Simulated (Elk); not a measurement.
**Li2O: optical spectrum from first principles**

Aim: the dielectric function of Li2O, and the optical constants that follow from it.

Program: Elk 11.2.3 (patched build). Level of theory: DFT, PBE, all-electron APW+lo, Dirac cores, scalar-relativistic bands, independent-particle optical response without local fields. Results are calculated unless marked as measured.

### 1. Set-up

It takes space group Fm-3m (No. 225, cubic). Conventional cell: a = 4.610 Å, b = 4.610 Å, c = 4.610 Å, α = 90.00°, β = 90.00°, γ = 90.00°. Nearest to O lie 8 Li at 2.00 Å. Nearest to Li lie 4 O at 2.00 Å. Farther neighbours and most contacts between anions are not listed.

### 2. Ground state

First the ground state: is it a metal or has it a gap?

This step: DFT, PBE, all-electron APW+lo, Dirac cores, scalar-relativistic bands, ground state (Elk 11.2.3 (patched build)).

Contents of elk.in:

```
tasks
  0
  120

xctype
  20

nempty
  14

lorbcnd
  .true.

rgkmax
  7.0

swidth
  0.0018375

maxscl
  100

epsengy
  1e-05

sppath
  './'

avec
  0.000000000000 4.355818717262 4.355818717262
  4.355818717262 0.000000000000 4.355818717262
  4.355818717262 4.355818717262 0.000000000000

atoms
  2
  'O.in'
  1
  0.000000000000 0.000000000000 0.000000000000   0.000 0.000 0.000
  'Li.in'
  2
  0.750000000000 0.750000000000 0.750000000000   0.000 0.000 0.000
  0.250000000000 0.250000000000 0.250000000000   0.000 0.000 0.000

ngridk
  12 12 12
```

The run is started by

```console
> OMP_NUM_THREADS=4 elk
```

Numbers of over 12 decimals in the logs are rounded to 6 here.

The log of the run:

```text
┌─────────────────────────┐
│ Elk code version 11.2.3 │
└─────────────────────────┘

All units are atomic (Hartree, Bohr, etc.)

┌─────────────────────────────────────────────────┐
│ Ground-state run starting from atomic densities │
└─────────────────────────────────────────────────┘

Lattice vectors :
   0.000000000       4.355818717       4.355818717
   4.355818717       0.000000000       4.355818717
   4.355818717       4.355818717       0.000000000

Reciprocal lattice vectors :
 -0.7212404504      0.7212404504      0.7212404504
  0.7212404504     -0.7212404504      0.7212404504
  0.7212404504      0.7212404504     -0.7212404504

Unit cell volume      :    165.2872621
Brillouin zone volume :    1.500721896

Muffin-tin inner radius fraction :   0.1000000000E-01

Nuclei treated as point charges

Species : 1 (O)
 parameters loaded from : O.in
 name : oxygen
 nuclear charge    :   -8.000000000
 electronic charge :    8.000000000
 atomic mass :    29165.12205
 muffin-tin radius :    1.800000000
 number of radial points in muffin-tin :    593
 inner part over the whole radius :   0.9958443124E-02
 number on inner part of muffin-tin    :    408
 approximate nuclear radius :   0.5115538663E-04
 number of mesh points to nuclear radius :    173
 atomic positions (lattice), magnetic fields (Cartesian) :
  1 :   0.00000000  0.00000000  0.00000000    0.00000000  0.00000000  0.00000000

Species : 2 (Li)
 parameters loaded from : Li.in
 name : lithium
 nuclear charge    :   -3.000000000
 electronic charge :    3.000000000
 atomic mass :    12652.66898
 muffin-tin radius :    1.800000000
 number of radial points in muffin-tin :    593
 inner part over the whole radius :   0.9806707936E-02
 number on inner part of muffin-tin    :    401
 approximate nuclear radius :   0.4000070961E-04
 number of mesh points to nuclear radius :    148
 atomic positions (lattice), magnetic fields (Cartesian) :
  1 :  -0.25000000 -0.25000000 -0.25000000    0.00000000  0.00000000  0.00000000
  2 :   0.25000000  0.25000000  0.25000000    0.00000000  0.00000000  0.00000000

Total number of atoms per unit cell :    3
Total muffin-tin volume :    73.28707342
 ratio of muffin-tin to unit cell volume :   0.4433921433

Spin treatment :
 spin-unpolarised

Number of Bravais lattice symmetries :   48
Number of crystal symmetries         :   48
Crystal has inversion symmetry
Real symmetric eigensolver will be used

k-point grid :     12    12    12
k-point offset :    0.000000000       0.000000000       0.000000000
k-point set is reduced with full crystal symmetry group
Total number of k-points :       72

Muffin-tin radius times maximum |G+k| :    7.000000000
 using average radius
Maximum |G+k| for APW functions       :    3.888888889
Maximum (1/2)|G+k|²                   :    7.561728395
Maximum |G| for potential and density :    12.00000000
Constant for pseudocharge density :    5
 order of it for each species :   12  12
 order of it for pair densities of each species (exact exchange by exxq0 0: 12) :   10  10
Radial integration step length :    1

G-vector grid sizes :     24    24    24
Number of G-vectors :     4909

Maximum angular momentum used for
 APW functions            :    8
 outer part of muffin-tin :    6
 inner part of muffin-tin :    2

Total nuclear charge    :   -14.00000000
Total core charge       :    2.000000000
Total valence charge    :    12.00000000
Total excess charge     :    0.000000000
Total electronic charge :    14.00000000

Effective Wigner radius, rₛ :    1.412562200

Number of empty states         :     42
Total number of valence states :     49
Total number of core states    :      2

Conduction state local-orbitals added automatically
Third-order local-orbitals added for an l without core states : F
Total number of local-orbitals :    162

Exchange-correlation functional :     20     0     0
 Perdew-Burke-Ernzerhof, Phys. Rev. Lett. 77, 3865 (1996)
 gradient requirement :    1
 generalised gradient approximation (GGA)

Smearing type :    3
 Fermi-Dirac
Smearing width :   0.1837500000E-02
Effective electronic temperature (K) :    580.2366081

Mixing type :    3
 Broyden mixing, J. Phys. A: Math. Gen. 17, L317 (1984)

Kohn-Sham potential initialised from atomic data

┌──────────────────────────────┐
│ Self-consistent loop started │
└──────────────────────────────┘

┌─────────────────┐
│ Loop number : 1 │
└─────────────────┘

Energies :
 Fermi                       :    -0.90514198552987E-01
 sum of occupied eigenvalues :     -45.936315565383
 electron kinetic            :      92.194063791849
 core electron kinetic       :      58.317234154864
 Coulomb                     :     -169.91883658450
 Coulomb potential           :     -117.73501793219
 nuclear-nuclear             :     -27.122326223744
 electron-nuclear            :     -168.81104147546
 Hartree                     :      26.014531114703
 Madelung                    :     -111.05132761840
 xc potential                :     -20.395361425037
 exchange                    :     -12.339963654186
 correlation                 :    -0.430421
 electron entropic           :    -0.41647106292478E-11
 total energy                :     -90.495157238780

Density of states at Fermi energy :   0.5443748371E-07
 (states/Hartree/unit cell)

Estimated indirect band gap :   0.2815116728
 from k-point 1 to k-point 1
Estimated direct band gap   :   0.2815116728
 at k-point 1

Charges :
 core                        :    2.000000000
 valence                     :    12.00000000
 interstitial                :    1.407390247
 muffin-tins (core leakage)
  species : 1 (O)
   atom 1                    :    8.213202565     ( -0.2728585597E-06)
  species : 2 (Li)
   atom 1                    :    2.189703594     (   0.000000000    )
   atom 2                    :    2.189703594     (   0.000000000    )
 total in muffin-tins        :    12.59260975
 total calculated charge     :    14.00004800
 total charge                :    14.00000000
 error                       :   0.4800260079E-04

┌─────────────────┐
│ Loop number : 2 │
└─────────────────┘

Energies :
 Fermi                       :    -0.87305974153275E-01
 sum of occupied eigenvalues :     -45.899791200548
 electron kinetic            :      91.861697311804
 core electron kinetic       :      58.251218744983
 Coulomb                     :     -169.87209251203
 Coulomb potential           :     -117.75136915050
 nuclear-nuclear             :     -27.122326223744
 electron-nuclear            :     -168.70059535134
 Hartree                     :      25.950829063056
 Madelung                    :     -110.99640793678
 xc potential                :     -20.010119361852
 exchange                    :     -12.330843219369
 correlation                 :    -0.430415
 electron entropic           :    -0.41614225320856E-11
 total energy                :     -90.771653502534

Density of states at Fermi energy :   0.5443703477E-07
 (states/Hartree/unit cell)

Estimated indirect band gap :   0.2792511619
 from k-point 1 to k-point 1
Estimated direct band gap   :   0.2792511619
 at k-point 1

Charges :
 core                        :    2.000000000
 valence                     :    12.00000000
 interstitial                :    1.415418519
 muffin-tins (core leakage)
  species : 1 (O)
   atom 1                    :    8.201697921     ( -0.2728405675E-06)
  species : 2 (Li)
   atom 1                    :    2.191441780     (   0.000000000    )
   atom 2                    :    2.191441780     (   0.000000000    )
 total in muffin-tins        :    12.58458148
 total calculated charge     :    14.00004833
 total charge                :    14.00000000
 error                       :   0.4833427460E-04

RMS change in Kohn-Sham potential (target) :    16.61468426     (  0.1000000000E-05)
Absolute change in total energy (target)   :   0.2764962638     (  0.1000000000E-04)

[... 13 loops left out ...]

┌──────────────────┐
│ Loop number : 16 │
└──────────────────┘

Energies :
 Fermi                       :     0.72021341890889E-01
 sum of occupied eigenvalues :     -44.133360028875
 electron kinetic            :      90.185834714859
 core electron kinetic       :      58.306124731631
 Coulomb                     :     -168.18683372834
 Coulomb potential           :     -118.34638133201
 nuclear-nuclear             :     -27.122326223744
 electron-nuclear            :     -164.71010487136
 Hartree                     :      23.645597366767
 Madelung                    :     -109.01364306233
 xc potential                :     -15.972813411719
 exchange                    :     -11.998264644838
 correlation                 :    -0.432258
 electron entropic           :    -0.40429570347346E-11
 total energy                :     -90.431521698810

Density of states at Fermi energy :   0.5444049140E-07
 (states/Hartree/unit cell)

Estimated indirect band gap :   0.1844716667
 from k-point 1 to k-point 43
Estimated direct band gap   :   0.1958769903
 at k-point 1

Charges :
 core                        :    2.000000000
 valence                     :    12.00000000
 interstitial                :    1.734332287
 muffin-tins (core leakage)
  species : 1 (O)
   atom 1                    :    7.737493771     ( -0.2724660892E-06)
  species : 2 (Li)
   atom 1                    :    2.264086971     (   0.000000000    )
   atom 2                    :    2.264086971     (   0.000000000    )
 total in muffin-tins        :    12.26566771
 total calculated charge     :    14.00006217
 total charge                :    14.00000000
 error                       :   0.6216990948E-04

RMS change in Kohn-Sham potential (target) :   0.4602192148E-06 (  0.1000000000E-05)
Absolute change in total energy (target)   :   0.3504596236E-05 (  0.1000000000E-04)

Convergence targets achieved

┌──────────────────┐
│ Loop number : 17 │
└──────────────────┘

Energies :
 Fermi                       :     0.72021369063134E-01
 sum of occupied eigenvalues :     -44.133359680214
 electron kinetic            :      90.185834803077
 core electron kinetic       :      58.306124728086
 Coulomb                     :     -168.18683368722
 Coulomb potential           :     -118.34638130423
 nuclear-nuclear             :     -27.122326223744
 electron-nuclear            :     -164.71010481264
 Hartree                     :      23.645597349161
 Madelung                    :     -109.01364303510
 xc potential                :     -15.972813179056
 exchange                    :     -11.998264641453
 correlation                 :    -0.432258
 electron entropic           :    -0.40429569859496E-11
 total energy                :     -90.431521564341

Density of states at Fermi energy :   0.5444048798E-07
 (states/Hartree/unit cell)

Estimated indirect band gap :   0.1844717134
 from k-point 1 to k-point 43
Estimated direct band gap   :   0.1958770344
 at k-point 1

Charges :
 core                        :    2.000000000
 valence                     :    12.00000000
 interstitial                :    1.734332279
 muffin-tins (core leakage)
  species : 1 (O)
   atom 1                    :    7.737493757     ( -0.2724656705E-06)
  species : 2 (Li)
   atom 1                    :    2.264086982     (   0.000000000    )
   atom 2                    :    2.264086982     (   0.000000000    )
 total in muffin-tins        :    12.26566772
 total calculated charge     :    14.00006217
 total charge                :    14.00000000
 error                       :   0.6216989770E-04

┌──────────────────────────────┐
│ Self-consistent loop stopped │
└──────────────────────────────┘

Wrote STATE.OUT
```

The job ended after 12 s (4 threads of Arm Neoverse V1, shared host; peak memory 0.09 GiB).

This step gave:

| Quantity | Value |
| --- | --- |
| total energy | -90.43 Ha |
| Fermi energy | 1.960 eV |
| DOS at the Fermi level | 2.00e-9 states/eV/cell |
| gap on the k-mesh | 5.020 eV |
| direct gap on the mesh | 5.330 eV |

There is a gap, 5.02 eV on this mesh (points off the mesh can give less), so no carriers' term is needed.

### 3. Independent particles

The spectrum is a sum over vertical transitions between filled and empty bands at the fixed density, so many empty bands are needed.

This step: DFT, PBE, all-electron APW+lo, Dirac cores, scalar-relativistic bands, independent-particle optical response without local fields (Elk 11.2.3 (patched build)).

elk.in, as its differences from that of step 2:

```diff
@@ -1,4 +1,6 @@
 tasks
-  0
-  120
+  121
+
+optcomp
+  1 1
 
@@ -17,9 +19,7 @@
 swidth
-  0.0018375
+  0.0073499
 
-maxscl
-  100
-
-epsengy
-  1e-05
+wplot
+  400 100 0
+  0.0 0.80849
```

The run is started by

```console
> OMP_NUM_THREADS=4 elk
```

The log of the run:

```text
┌─────────────────────────────────┐
│ Elk code version 11.2.3 started │
└─────────────────────────────────┘

Info(readinput): the functional depends on the density's gradient
 muffin-tin radial points multiplied by    2.00000
 (not where nrmtscf is given)

┌────────────────────┐
│ Current task : 121 │
└────────────────────┘

Info(dielectric):
 dielectric tensor written to EPSILON_ij.OUT
 optical conductivity written to SIGMA_ij.OUT
 for components
  i = 1, j = 1

┌──────────────────┐
│ Elk code stopped │
└──────────────────┘
```

Elapsed: 3.4 s, on 4 threads; peak memory 0.04 GiB.

Numbers from this step:

* electronic dielectric constant ε∞, mean over x, y and z (by symmetry where fewer were run): 2.940
* main peak of Im epsilon, first axis: 7.399 eV

Values under the direct gap are tails of Lorentzian lines. Table of Im ε, E ∥ x by photon energy; read off at these points:

photon energy (eV), Im ε, E ∥ x and a bar:
```
     0.00       0.00 
     0.50       0.00 
     1.00       0.01 
     1.50       0.01 
     2.00       0.02 
     2.50       0.03 
     3.00       0.04 
     3.50       0.05 
     4.00       0.07 #
     4.50       0.11 #
     5.00       0.20 #
     5.50       0.58 ####
     6.00       1.14 ########
     6.50       2.24 ################
     7.00       3.98 ############################
     7.43       4.22 ##############################
     7.50       4.07 #############################
     8.00       3.62 ##########################
     8.50       3.41 ########################
     9.00       2.31 ################
     9.50       0.93 #######
    10.00       0.53 ####
    10.50       0.90 ######
    11.00       2.24 ################
    11.50       2.45 #################
    12.00       2.43 #################
    12.50       2.82 ####################
    13.00       3.57 #########################
    13.20       3.66 ##########################
    13.50       3.01 #####################
    14.00       2.66 ###################
    14.50       1.81 #############
    15.00       1.47 ##########
    15.50       1.19 ########
    16.00       1.06 ########
    16.50       0.85 ######
    17.00       0.91 ######
    17.50       0.86 ######
    18.00       0.99 #######
    18.50       0.67 #####
    19.00       0.75 #####
    19.50       0.76 #####
    20.00       0.52 ####
    20.50       0.46 ###
    21.00       0.42 ###
    21.50       0.25 ##
```

The Re ε, E ∥ x by photon energy:

| photon energy (eV) | Re ε, E ∥ x |
| --- | --- |
| 0 | 2.94 |
| 1 | 2.96 |
| 2 | 3.04 |
| 3 | 3.18 |
| 4 | 3.45 |
| 5 | 4.01 |
| 6 | 4.88 |
| 7 | 3.91 |
| 8 | 1.95 |
| 9 | 0.107 |
| 10 | 1.65 |
| 11 | 2.79 |
| 12 | 2.00 |
| 13 | 1.16 |
| 14 | -0.184 |
| 15 | -0.314 |
| 16 | -0.0296 |
| 17 | 0.277 |
| 18 | 0.237 |
| 19 | 0.294 |
| 20 | 0.260 |
| 21 | 0.355 |

Refractive index n and extinction k against photon energy:

| photon energy (eV) | n | k |
| --- | --- | --- |
| 0 | 1.71 | 0 |
| 1 | 1.72 | 0.00274 |
| 2 | 1.74 | 0.00602 |
| 3 | 1.78 | 0.0108 |
| 4 | 1.86 | 0.0197 |
| 5 | 2.00 | 0.0490 |
| 6 | 2.22 | 0.255 |
| 7 | 2.18 | 0.913 |
| 8 | 1.74 | 1.04 |
| 9 | 1.10 | 1.05 |
| 10 | 1.30 | 0.205 |
| 11 | 1.78 | 0.627 |
| 12 | 1.60 | 0.757 |
| 13 | 1.57 | 1.14 |
| 14 | 1.11 | 1.19 |
| 15 | 0.771 | 0.953 |
| 16 | 0.718 | 0.739 |
| 17 | 0.784 | 0.581 |
| 18 | 0.791 | 0.624 |
| 19 | 0.741 | 0.506 |
| 20 | 0.647 | 0.398 |
| 21 | 0.673 | 0.313 |

The reflectivity at normal incidence, E ∥ x has structure finer than the step of the table below, so its rows give means over 0.5 eV, whole bins alone (the curve runs from 0 to 21.9 eV). Peaks (eV: height): 8.86: 21.8, 14.19: 26.9, 18.26: 13.1, 19.64: 12.4.

Reflectivity at normal incidence, E ∥ x against photon energy; means over each step:

photon energy (eV), reflectivity at normal incidence, E ∥ x (%) and a bar from the least value:
```
      0.5        7.0 ######
      1.0        7.0 ######
      1.5        7.2 ######
      2.0        7.3 ######
      2.5        7.6 #######
      3.0        7.9 #######
      3.5        8.4 ########
      4.0        9.0 ########
      4.5        9.9 ##########
      5.0       11.2 ###########
      5.5       13.1 ##############
      6.0       14.9 ################
      6.5       18.2 #####################
      7.0       20.2 ########################
      7.5       19.9 #######################
      8.0       18.9 ######################
      8.5       20.2 ########################
      9.0       19.8 #######################
      9.5        7.5 ######
     10.0        2.8 
     10.5        7.4 ######
     11.0       11.9 ############
     11.5       12.5 #############
     12.0       12.8 ##############
     12.5       15.3 #################
     13.0       20.8 ########################
     13.5       23.9 #############################
     14.0       24.6 ##############################
     14.5       24.9 ##############################
     15.0       22.9 ###########################
     15.5       18.9 ######################
     16.0       16.8 ###################
     16.5       13.0 ##############
     17.0       10.7 ###########
     17.5        9.5 #########
     18.0       11.7 ############
     18.5       10.3 ##########
     19.0        9.3 #########
     19.5       10.6 ###########
     20.0        9.8 ##########
     20.5        6.9 ######
     21.0        6.8 #####
     21.5        4.6 ###
```

The loss function −Im 1/ε at q → 0, E ∥ x has structure finer than the step of the table below, so its rows give means over 0.5 eV, whole bins alone (the curve runs from 0 to 21.9 eV). Peaks (eV: height): 9.41: 0.792, 16.50: 1.14, 18.43: 1.32, 20.13: 1.57.

Values under the direct gap are tails of Lorentzian lines. Loss function −Im 1/ε at q → 0, E ∥ x against energy loss; means over each step:

| energy loss (eV) | loss function −Im 1/ε at q → 0, E ∥ x |
| --- | --- |
| 0.5 | 5.3e-4 |
| 1.0 | 0.00107 |
| 1.5 | 0.00165 |
| 2.0 | 0.00228 |
| 2.5 | 0.00298 |
| 3.0 | 0.00381 |
| 3.5 | 0.00483 |
| 4.0 | 0.00617 |
| 4.5 | 0.00821 |
| 5.0 | 0.0126 |
| 5.5 | 0.0281 |
| 6.0 | 0.0457 |
| 6.5 | 0.0667 |
| 7.0 | 0.122 |
| 7.5 | 0.174 |
| 8.0 | 0.213 |
| 8.5 | 0.265 |
| 9.0 | 0.443 |
| 9.5 | 0.657 |
| 10.0 | 0.200 |
| 10.5 | 0.116 |
| 11.0 | 0.178 |
| 11.5 | 0.229 |
| 12.0 | 0.243 |
| 12.5 | 0.226 |
| 13.0 | 0.251 |
| 13.5 | 0.329 |
| 14.0 | 0.386 |
| 14.5 | 0.524 |
| 15.0 | 0.663 |
| 15.5 | 0.837 |
| 16.0 | 0.945 |
| 16.5 | 1.08 |
| 17.0 | 0.995 |
| 17.5 | 0.980 |
| 18.0 | 0.990 |
| 18.5 | 1.22 |
| 19.0 | 1.15 |
| 19.5 | 1.26 |
| 20.0 | 1.54 |
| 20.5 | 1.34 |
| 21.0 | 1.36 |
| 21.5 | 1.01 |

Optical constants at common wavelengths, from n + ik = √ε:

| wavelength (nm) | n | k | R (%) | 1/α |
| --- | --- | --- | --- | --- |
| 1550 | 1.72 | 0.002 | 7.0 | 57 µm |
| 1064 | 1.72 | 0.003 | 7.1 | 26 µm |
| 800 | 1.73 | 0.004 | 7.2 | 14 µm |
| 633 | 1.74 | 0.006 | 7.3 | 8.6 µm |
| 532 | 1.75 | 0.007 | 7.5 | 5.8 µm |
| 248 | 2.00 | 0.049 | 11.2 | 403 nm |
| 193 | 2.35 | 0.413 | 17.5 | 37 nm |

Below the direct gap, k and the depth come from the tails of the Lorentzian lines, not from transitions.

Rows near the edge hang on the gap, which this functional as a rule makes too small, and phonon-assisted absorption is left out.

### 4. What came out

* electronic dielectric constant ε∞, mean over x, y and z (by symmetry where fewer were run) (independent particles): 2.94
* main peak of Im epsilon, first axis: 7.40 eV

**Reading.** At this level (PBE, independent particles) Li2O has ε∞ = 2.94 and n = 1.72 at 1550 nm, and Im ε peaks at 7.4 eV. On the mesh the gap is 5.02 eV and the least direct gap 5.33 eV, so on this mesh the band edges lie at different points. Distinct maxima of Im ε, read by a parabola through the highest points, lie at 6.94 eV (4.0), 7.40 eV (4.2), 13.18 eV (3.7) and 17.93 eV (1.0). Excitons and phonon-assisted transitions are missing, and so are local fields; PBE gaps are as a rule too small, which pulls the onset down and ε∞ up. The sum runs over mesh points, so small or evenly spaced maxima can still be ripples of the mesh.

[Machine, clock and banner lines and Python warnings are left out of the logs.]

[Logs are printed without paths, hosts, clocks, repeated set-up lines and the standing remarks that a program may print on its own settings, such as how far it seeks lower states.]

[Hosts, paths, dates, database ids (printed as entryN), source tags and the programs' standing remarks are cut or masked in the printed files.]
